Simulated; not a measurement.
## Collinear magnetic orders of CaMn2Ge2

A self-consistent run ends on one state, which hangs on the start. Several orders of CaMn2Ge2 are therefore started and their energies compared.

Calculated with an electronic-structure code; PBEsol; plane-wave spin-polarised DFT, collinear, PAW, self-consistent single point; PAW set soft_1.

## (1) Starting point

Symmetry: I4/mmm, No. 139, tetragonal system. Conventional cell: a = 4.170 Å, b = 4.170 Å, c = 10.880 Å, α = 90.00°, β = 90.00°, γ = 90.00°. Ca has 8 Ge at 3.22 Å and 8 Mn at 3.43 Å nearest. Mn has 4 Ge at 2.53 Å and 4 Mn at 2.95 Å and 4 Ca at 3.43 Å nearest. Ge has 4 Mn at 2.53 Å and 1 Ge at 2.59 Å and 4 Ca at 3.22 Å nearest. Farther neighbours are not listed.

## (2) Start 1: ferro ++

The first start has every moment pointing the same way.

input.yaml

```yaml
crystal:
  lattice:
    - [-2.085, 2.085, 5.44]
    - [2.085, -2.085, 5.44]
    - [2.085, 2.085, -5.44]
  atoms:
    - { symbol: Ca, position: [0.0, 0.0, 0.0] }
    - { symbol: Mn, position: [0.75, 0.25, 0.5], spin: 3.5 }
    - { symbol: Mn, position: [0.25, 0.75, 0.5], spin: 3.5 }
    - { symbol: Ge, position: [0.381, 0.381, 0.0] }
    - { symbol: Ge, position: [0.619, 0.619, 0.0] }
magnetization:
  spin_polarized: true
kpoints:
  mp_grid: { grid: [14, 14, 14] }
hamiltonian:
  xc: pbesol
  pseudopotentials: { kind: paw, paw: { folder: soft_1 }, xc_functional: pbe }
scf:
  occupations: { method: fermi_dirac, width: 0.1 }
  lower_state_search: "off"
checkpoint:
  write: ground.run
  compress: false
  write_wavefunctions: false
  write_every: 100000
```

Started as:

```
$ dft run input.yaml --threads 4 --pin off --max-ram 8192MiB --backend cpu --events-out ev --progress --plain --runs-dir out
```

Numbers of over 12 decimals in the logs are rounded to 6 here.

Log:

```text
basis.fft_grid_basis auto: the FFT boxes are laid along the combinations [[1, 0, 1], [0, 1, 1], [0, 0, 1]] of the cell's own vectors, 4.170, 4.170 and 6.188 Å long. The dense box has 30×30×45 points. Along the cell's own vectors, as sized, it would have 45×45×45, 2.25 times as many. Of the 16 symmetry operations that the crystal satisfies within crystal.symmetry.tolerance (time reversal apart; of a slab, those that k [...]
Engine: dft, aarch64-unknown-linux-gnu
Pseudopotentials: kind: paw
Pseudopotential: Ca, paw, valence charge 10, recommended cutoff 420 eV (normal), soft_1/Ca.paw
Pseudopotential: Mn, paw, valence charge 15, recommended cutoff 420 eV (normal), soft_1/Mn.paw
Pseudopotential: Ge, paw, valence charge 14, recommended cutoff 420 eV (normal), soft_1/Ge.paw
Functional definition: PBEsol
  exchange = pbesol_x
  correlation = pbesol_c
Crystal: 5 atoms, lattice volume = 94.596 Å³
Basis set: ecut = 420 eV, 1815 PW (Γ), FFT grids on a1+a3, a2+a3, a3
Bands: 45, of which v1, the nominal top of the filled ones, is band 34 counted from 1 (33 counted from 0)
Symmetry: 16 space group operations
Space group: I4/mmm (ITA 139), of the structure as read, at distance tolerance 4.6e-5 Å
Magnetic group: BNS 139.531 (UNI 1191), of the structure as read, at distance tolerance 4.6e-5 Å
k-points: 244 of 2744
Non-local potential: Ca, projectors of the file, l = 0: 3, l = 1: 2, l = 2: 2
Non-local potential: Mn, projectors of the file, l = 0: 3, l = 1: 2, l = 2: 3, l = 3: 1
Non-local potential: Ge, projectors of the file, l = 0: 2, l = 1: 2, l = 2: 3, l = 3: 1
PAW form: soft (Blöchl's): semilocal exchange-correlation on the pseudo side does not see the compensation charge
PAW frozen core: Ca, regenerated for the run's functional, and the local potential with it (the file was generated under x = pbe(κ = 0.804, μ = 0.219515), c = pbe(β = 0.066725))
PAW frozen core: Mn, regenerated for the run's functional, and the local potential with it (the file was generated under x = pbe(κ = 0.804, μ = 0.219515), c = pbe(β = 0.066725))
PAW frozen core: Ge, regenerated for the run's functional, and the local potential with it (the file was generated under x = pbe(κ = 0.804, μ = 0.219515), c = pbe(β = 0.066725))
PAW one-centre angular grid: Ca, 110 points (default); XC on 64 Gauss nodes
PAW one-centre angular grid: Mn, 590 points (default); XC on 64 Gauss nodes
PAW one-centre angular grid: Ge, 590 points (default); XC on 64 Gauss nodes
Initial density: superposition of atomic densities (chi_scale 0.1, normalization cell, long waves kept (reshape's long-wave potential 0.00 eV rms))
Starting moments: Σ|m| = 7 μB on 2 of 5 sites
Initial wavefunctions: pseudopotential atomic-orbital guess
Functional: x = pbesol(κ = 0.804, μ = 0.123457), c = pbesol(β = 0.046)
SCF iter   1: F=—  HF=-18040.915484 eV  |F-HF|=—  |Δ(HF+E_count)|=         —  Δρ=5.63e-2 (↑3.11e-2 ↓5.63e-2)  dr2=1.00e1  dr2_m=2.62e-1  M=5.483 μB ∫|m|=6.328 μB  β_m=0.30  ethr=3.10e-3  ⟨swp⟩=8.0  Hψ=91183  notcnv=0  defer=7
preconditioner: auto → Kerker (q_TF=auto, 2.582 Å⁻¹)  [metal: Δε(μ)=0.002 eV  Ē_g=15.258 eV  σ=0.100 eV  W_gap=0.00  n_scr=32 (ndim 8)  ℏωp=27.0 eV  f_vac=0.000  D(μ)=3.90/eV (n_scr^D=32)]
spin=Collinear: Kerker preconditioning applied to the charge; magnetization (m = ρ↑ − ρ↓) channel mixes plain (no charge-response kernel on spin).
SCF iter   2: F=—  HF=-18040.001325 eV  |F-HF|=—  |Δ(HF+E_count)|=   9.14e-1  Δρ=2.54e-2 (↑2.54e-2 ↓1.88e-2)  dr2=1.44e0  dr2_m=2.09e-1  M=5.753 μB ∫|m|=6.561 μB  β_m=0.30  ethr=3.10e-3  ⟨swp⟩=3.1  Hψ=43621  notcnv=0  defer=746
Mixer restart at iter 2: flushing history
spin-set hold released at iteration 2 (the charge has settled, or the pull on large starting moments outlasts its swing): the magnetisation degrees of freedom join the quasi-Newton model from the next iteration; the mixer history was flushed
SCF iter   3: F=—  HF=-18039.783684 eV  |F-HF|=—  |Δ(HF+E_count)|=   2.18e-1  Δρ=1.85e-2 (↑1.39e-2 ↓1.85e-2)  dr2=1.07e0  dr2_m=1.12e-1  M=5.651 μB ∫|m|=6.512 μB  β_m=0.54  ethr=2.11e-3  ⟨swp⟩=2.2  Hψ=28143  notcnv=0  defer=686
SCF iter   4: F=—  HF=-18039.620046 eV  |F-HF|=—  |Δ(HF+E_count)|=   1.64e-1  Δρ=1.68e-2 (↑1.68e-2 ↓7.01e-3)  dr2=3.24e-1  dr2_m=6.83e-2  M=5.526 μB ∫|m|=6.405 μB  β_m=0.67  ethr=1.58e-3  ⟨swp⟩=2.9  Hψ=30927  notcnv=0  defer=683
SCF iter   5: F=—  HF=-18039.556184 eV  |F-HF|=—  |Δ(HF+E_count)|=   6.39e-2  Δρ=5.81e-3 (↑5.81e-3 ↓1.48e-3)  dr2=2.99e-2  dr2_m=7.73e-3  M=5.327 μB ∫|m|=6.253 μB  β_m=0.84  ethr=4.77e-4  ⟨swp⟩=3.6  Hψ=46563  notcnv=0  defer=697
SCF iter   6: F=—  HF=-18039.559235 eV  |F-HF|=—  |Δ(HF+E_count)|=   3.05e-3  Δρ=3.49e-3 (↑3.49e-3 ↓1.06e-3)  dr2=1.29e-2  dr2_m=2.77e-3  M=5.249 μB ∫|m|=6.167 μB  β_m=0.77  ethr=4.40e-5  ⟨swp⟩=2.0  Hψ=31721  notcnv=0  defer=697
SCF iter   7: F=—  HF=-18039.555961 eV  |F-HF|=—  |Δ(HF+E_count)|=   3.27e-3  Δρ=1.72e-3 (↑4.58e-4 ↓1.72e-3)  dr2=3.04e-3  dr2_m=8.62e-4  M=5.200 μB ∫|m|=6.120 μB  β_m=0.88  ethr=1.89e-5  ⟨swp⟩=2.0  Hψ=33452  notcnv=0  defer=697
SCF iter   8: F=—  HF=-18039.556652 eV  |F-HF|=—  |Δ(HF+E_count)|=   6.91e-4  Δρ=7.78e-4 (↑2.85e-4 ↓7.78e-4)  dr2=9.64e-4  dr2_m=7.75e-5  M=5.148 μB ∫|m|=6.062 μB  β_m=0.90  ethr=4.48e-6  ⟨swp⟩=2.0  Hψ=33478  notcnv=0  defer=697
SCF iter   9: F=—  HF=-18039.556630 eV  |F-HF|=—  |Δ(HF+E_count)|=   2.12e-5  Δρ=6.77e-4 (↑6.77e-4 ↓2.85e-4)  dr2=9.49e-4  dr2_m=3.60e-5  M=5.125 μB ∫|m|=6.033 μB  β_m=0.95  ethr=1.42e-6  ⟨swp⟩=2.0  Hψ=33676  notcnv=0  defer=697
SCF iter  10: F=—  HF=-18039.556558 eV  |F-HF|=—  |Δ(HF+E_count)|=   7.21e-5  Δρ=2.22e-4 (↑2.22e-4 ↓5.13e-5)  dr2=6.71e-5  dr2_m=8.47e-6  M=5.117 μB ∫|m|=6.026 μB  β_m=0.93  ethr=1.40e-6  ⟨swp⟩=1.5  Hψ=21914  notcnv=0  defer=697
SCF iter  11: F=—  HF=-18039.556561 eV  |F-HF|=—  |Δ(HF+E_count)|=   2.77e-6  Δρ=9.26e-5 (↑9.26e-5 ↓2.05e-5)  dr2=1.27e-5  dr2_m=1.33e-6  M=5.113 μB ∫|m|=6.022 μB  β_m=0.95  ethr=9.87e-8  ⟨swp⟩=1.5  Hψ=22689  notcnv=0  defer=696
SCF iter  12: F=—  HF=-18039.556560 eV  |F-HF|=—  |Δ(HF+E_count)|=   7.05e-7  Δρ=2.97e-5 (↑2.97e-5 ↓1.77e-5)  dr2=2.63e-6  dr2_m=3.41e-8  M=5.111 μB ∫|m|=6.020 μB  β_m=0.92  ethr=1.87e-8  ⟨swp⟩=1.5  Hψ=22230  notcnv=0  defer=696
iter 13 met the thresholds in force, and the SCF goes on: an eigenvalue changes by 0.88 meV, over its tolerance of 0.50 meV (output.eigenvalues, Limitations)
SCF iter  13: F=-18039.556560 eV  HF=-18039.556560 eV  |F-HF|=4.73e-8  |Δ(HF+E_count)|=   2.65e-7  Δρ=4.91e-6 (↑4.91e-6 ↓2.06e-6)  dr2=5.52e-8  dr2_m=3.82e-9  M=5.111 μB ∫|m|=6.020 μB  β_m=0.96  ethr=1.47e-10  ⟨swp⟩=8.0  Hψ=79462  notcnv=0
SCF iter  14: F=-18039.556560 eV  HF=-18039.556560 eV  |F-HF|=6.77e-9  |Δ(HF+E_count)|=   4.10e-9  Δρ=1.58e-6 (↑1.42e-6 ↓1.58e-6)  dr2=8.32e-9  dr2_m=3.39e-11  M=5.111 μB ∫|m|=6.020 μB  ethr=8.11e-11  ⟨swp⟩=1.0  Hψ=55499  notcnv=0
SCF 1 converged in 14 iterations: F = -18039.556560 eV  dr2 = 8.32e-9
  greatest PAW one-centre occupation: 1.000 electrons in one spin orbital (limit 2), on the Mn atom at site 2 (counted from 0), in its partial waves of l = 0
SCF converged after 14 iterations
an eigenvalue changed by more than its tolerance at an iteration that met the thresholds in force, so the SCF went on 1 time: the last check found none over its tolerance
Magnetization: 5.1109 μB (36.5554 up, 31.4446 down)
Absolute magnetization: 6.0217 μB (∫|ρ↑−ρ↓|, with the PAW one-centre terms)
Spin contamination: 0.2945 ħ² per cell (⟨S²⟩ above its minimum at these occupations)
Per-site moments (μB) at R_I (Å): [(-0.044060, 1.328401), (2.622642, 1.041809), (2.622642, 1.041809), (-0.100747, 1.041809), (-0.100747, 1.041809)]
Free energy (F): -18039.556560 eV
Harris-Foulkes:  -18039.556560 eV  (|F-HF|=6.77e-9)
Internal energy: -18039.428690 eV  (E = F + TS)
E sigma→0 (E₀):  -18039.492625 eV
Entropy (-TS):   -0.127870 eV (-25.574 meV/atom)
Fermi energy:    10.821320 eV
--- Per-component energies (eV) ---
  E_band       = -918.363319
  E_kinetic    = 1072.003431
  E_local      = -10065.830520  (includes V_loc(G=0)·N_el)
  E_nonlocal   = 1453.016202
  E_hartree    = 4272.186069
  E_xc         = -483.656942
  E_vxc        = -564.145034  (∫ρ·V_xc dr)
  E_paw        = -7386.309518  (= ΣΔE_a)
  E_vpaw       = -1357.772625  (= ΣTr[D̂ρ^β])
  E_aug_tail   = 0.000216  (compensation charges beyond the density's cutoff)
  E_ewald      = -6903.131597
  E_core_change = 2.293971  (= ΣΔE_core)
  E_smearing   = -0.127870  (= −TS)
  E_closure    = 0.000000  (closes the sum)
  Σ components = -18039.556560   (vs F -18039.556560, Δ=0.00e0)
```

It took 52 s on 4 threads of Arm Neoverse V2, shared host; peak memory 1.4 GiB; 3.3 min of CPU time.

The column dr2 measures how far the density is from self-consistency, as an energy; F and HF (Harris–Foulkes) agree once it is small.

Site moment by atom:

| atom | site moment (μB) |
| --- | --- |
| Ca1 | -0.04 |
| Mn2 | 2.62 |
| Mn3 | 2.62 |
| Ge4 | -0.10 |
| Ge5 | -0.10 |

The run ends ferromagnetic, with moments up to 2.62 μB.

## (3) Run 2 (antiferro +−)

Now an order with opposed moments, at the same cutoff and smearing.

Edit input.yaml of step 2 so:

```diff
@@ -8,3 +8,3 @@
     - { symbol: Mn, position: [0.75, 0.25, 0.5], spin: 3.5 }
-    - { symbol: Mn, position: [0.25, 0.75, 0.5], spin: 3.5 }
+    - { symbol: Mn, position: [0.25, 0.75, 0.5], spin: -3.5 }
     - { symbol: Ge, position: [0.381, 0.381, 0.0] }
```

Log:

```text
[...]
Crystal: 5 atoms, lattice volume = 94.596 Å³
Basis set: ecut = 420 eV, 1815 PW (Γ), FFT grids on a1+a3, a2+a3, a3
Bands: 45, of which v1, the nominal top of the filled ones, is band 34 counted from 1 (33 counted from 0)
Symmetry: 8 space group operations
[...]
k-points: 244 of 2744 (time reversal used)
[...]
Starting moments: Σ|m| = 7 μB on 2 of 5 sites
Starting magnetic order: antiferromagnet; an inversion exchanges its spin sublattices: spin-degenerate at every k-point
[...]
SCF iter   1: F=—  HF=-18041.063882 eV  |F-HF|=—  |Δ(HF+E_count)|=         —  Δρ=4.22e-2 (↑4.22e-2 ↓4.22e-2)  dr2=8.86e0  dr2_m=1.72e-1  M=-0.000 μB ∫|m|=6.434 μB  β_m=0.30  ethr=3.10e-3  ⟨swp⟩=7.4  Hψ=91423  notcnv=0  defer=155
[...]
SCF iter  14: F=-18039.801780 eV  HF=-18039.801780 eV  |F-HF|=3.87e-9  |Δ(HF+E_count)|=   2.05e-9  Δρ=9.88e-7 (↑9.88e-7 ↓9.41e-7)  dr2=5.11e-9  dr2_m=1.93e-11  M=0.000 μB ∫|m|=6.969 μB  ethr=1.07e-10  ⟨swp⟩=1.0  Hψ=46169  notcnv=0
SCF 1 converged in 14 iterations: F = -18039.801780 eV  dr2 = 5.11e-9
[...]
SCF converged after 14 iterations
[...]
Magnetization: 0.0000 μB (34.0000 up, 34.0000 down)
Absolute magnetization: 6.9758 μB (∫|ρ↑−ρ↓|, with the PAW one-centre terms)
[...]
Per-site moments (μB) at R_I (Å): [(8.809646703091155e-9, 1.328401), (3.072046, 1.041809), (-3.072042, 1.041809), (-2.8946810430997135e-7, 1.041809), (-2.894681043275883e-7, 1.041809)]
Free energy (F): -18039.801780 eV
[...]
Internal energy: -18039.709326 eV  (E = F + TS)
E sigma→0 (E₀):  -18039.755553 eV
Entropy (-TS):   -0.092454 eV (-18.491 meV/atom)
Fermi energy:    10.931205 eV
[...]
```

Elapsed: 82 s, on 4 threads; peak memory 1.5 GiB.

Site moment by atom:

| atom | site moment (μB) |
| --- | --- |
| Ca1 | 0.00 |
| Mn2 | 3.07 |
| Mn3 | -3.07 |
| Ge4 | 0.00 |
| Ge5 | 0.00 |

The run ends antiferromagnetic, with moments up to 3.07 μB, 49.0 meV an atom below the first run in free energy.

## (4) Run 3 (antiferro q=(0,0,1/2) +−−+)

Wavevectors q are in fractions of the reciprocal vectors of the first cell as typed.

This order needs a doubled cell of 10 atoms.

input.yaml, the sections that differ from step 3:

```yaml
crystal:
  lattice:
    - [-2.085, 2.085, 5.44]
    - [2.085, -2.085, 5.44]
    - [4.17, 4.17, -10.88]
  atoms:
    - { symbol: Ca, position: [0.0, 0.0, 0.0] }
    - { symbol: Ca, position: [0.0, 0.0, 0.5] }
    - { symbol: Mn, position: [0.75, 0.25, 0.25], spin: 3.5 }
    - { symbol: Mn, position: [0.75, 0.25, 0.75], spin: -3.5 }
    - { symbol: Mn, position: [0.25, 0.75, 0.25], spin: -3.5 }
    - { symbol: Mn, position: [0.25, 0.75, 0.75], spin: 3.5 }
    - { symbol: Ge, position: [0.381, 0.381, 0.0] }
    - { symbol: Ge, position: [0.381, 0.381, 0.5] }
    - { symbol: Ge, position: [0.619, 0.619, 0.0] }
    - { symbol: Ge, position: [0.619, 0.619, 0.5] }
kpoints:
  mp_grid: { grid: [14, 14, 7] }
# magnetization, hamiltonian, scf, checkpoint: as in step 3
```

Log:

```text
[...]
Crystal: 10 atoms, lattice volume = 189.191 Å³
Basis set: ecut = 420 eV, 3673 PW (Γ), FFT grids on a1+a2+a3, a2, −a1+a2
Bands: 90, of which v1, the nominal top of the filled ones, is band 68 counted from 1 (67 counted from 0)
Symmetry: 8 space group operations
[...]
k-points: 228 of 1372
[...]
Starting moments: Σ|m| = 14 μB on 4 of 10 sites
[...]
Free energy (F): -36078.899416 eV
[...]
Internal energy: -36078.617849 eV  (E = F + TS)
E sigma→0 (E₀):  -36078.758632 eV
Entropy (-TS):   -0.281567 eV (-28.157 meV/atom)
Fermi energy:    10.888817 eV
[...]
[key lines of the parts left out:]
SCF converged after 12 iterations
Magnetization: 0.0000 μB (68.0000 up, 68.0000 down)
```

It took 84 s on 4 threads; peak memory 3.8 GiB; 5.4 min of CPU time.

Site moment by atom:

| atom | site moment (μB) |
| --- | --- |
| Ca1 | 0.00 |
| Ca2 | 0.00 |
| Mn3 | 3.05 |
| Mn4 | -3.05 |
| Mn5 | -3.05 |
| Mn6 | 3.05 |
| Ge7 | 0.00 |
| Ge8 | 0.00 |
| Ge9 | 0.00 |
| Ge10 | 0.00 |

The run ends antiferromagnetic, with moments up to 3.05 μB, 21.4 meV an atom above the first run in free energy.

[end of part 1 of 2]

[Logs and program files are shortened in this print: banners, set-up blocks, solver, clock and traceback lines can be left out without a mark of their own.]

[Logs are printed without paths, hosts, clocks, repeated set-up lines and the standing remarks that a program may print on its own settings, such as how far it seeks lower states.]

[Hosts, paths, dates, database ids (printed as entryN), source tags and the programs' standing remarks are cut or masked in the printed files.]

[Where a cell is said to come from a database of computed structures, the database is the Materials Project.]
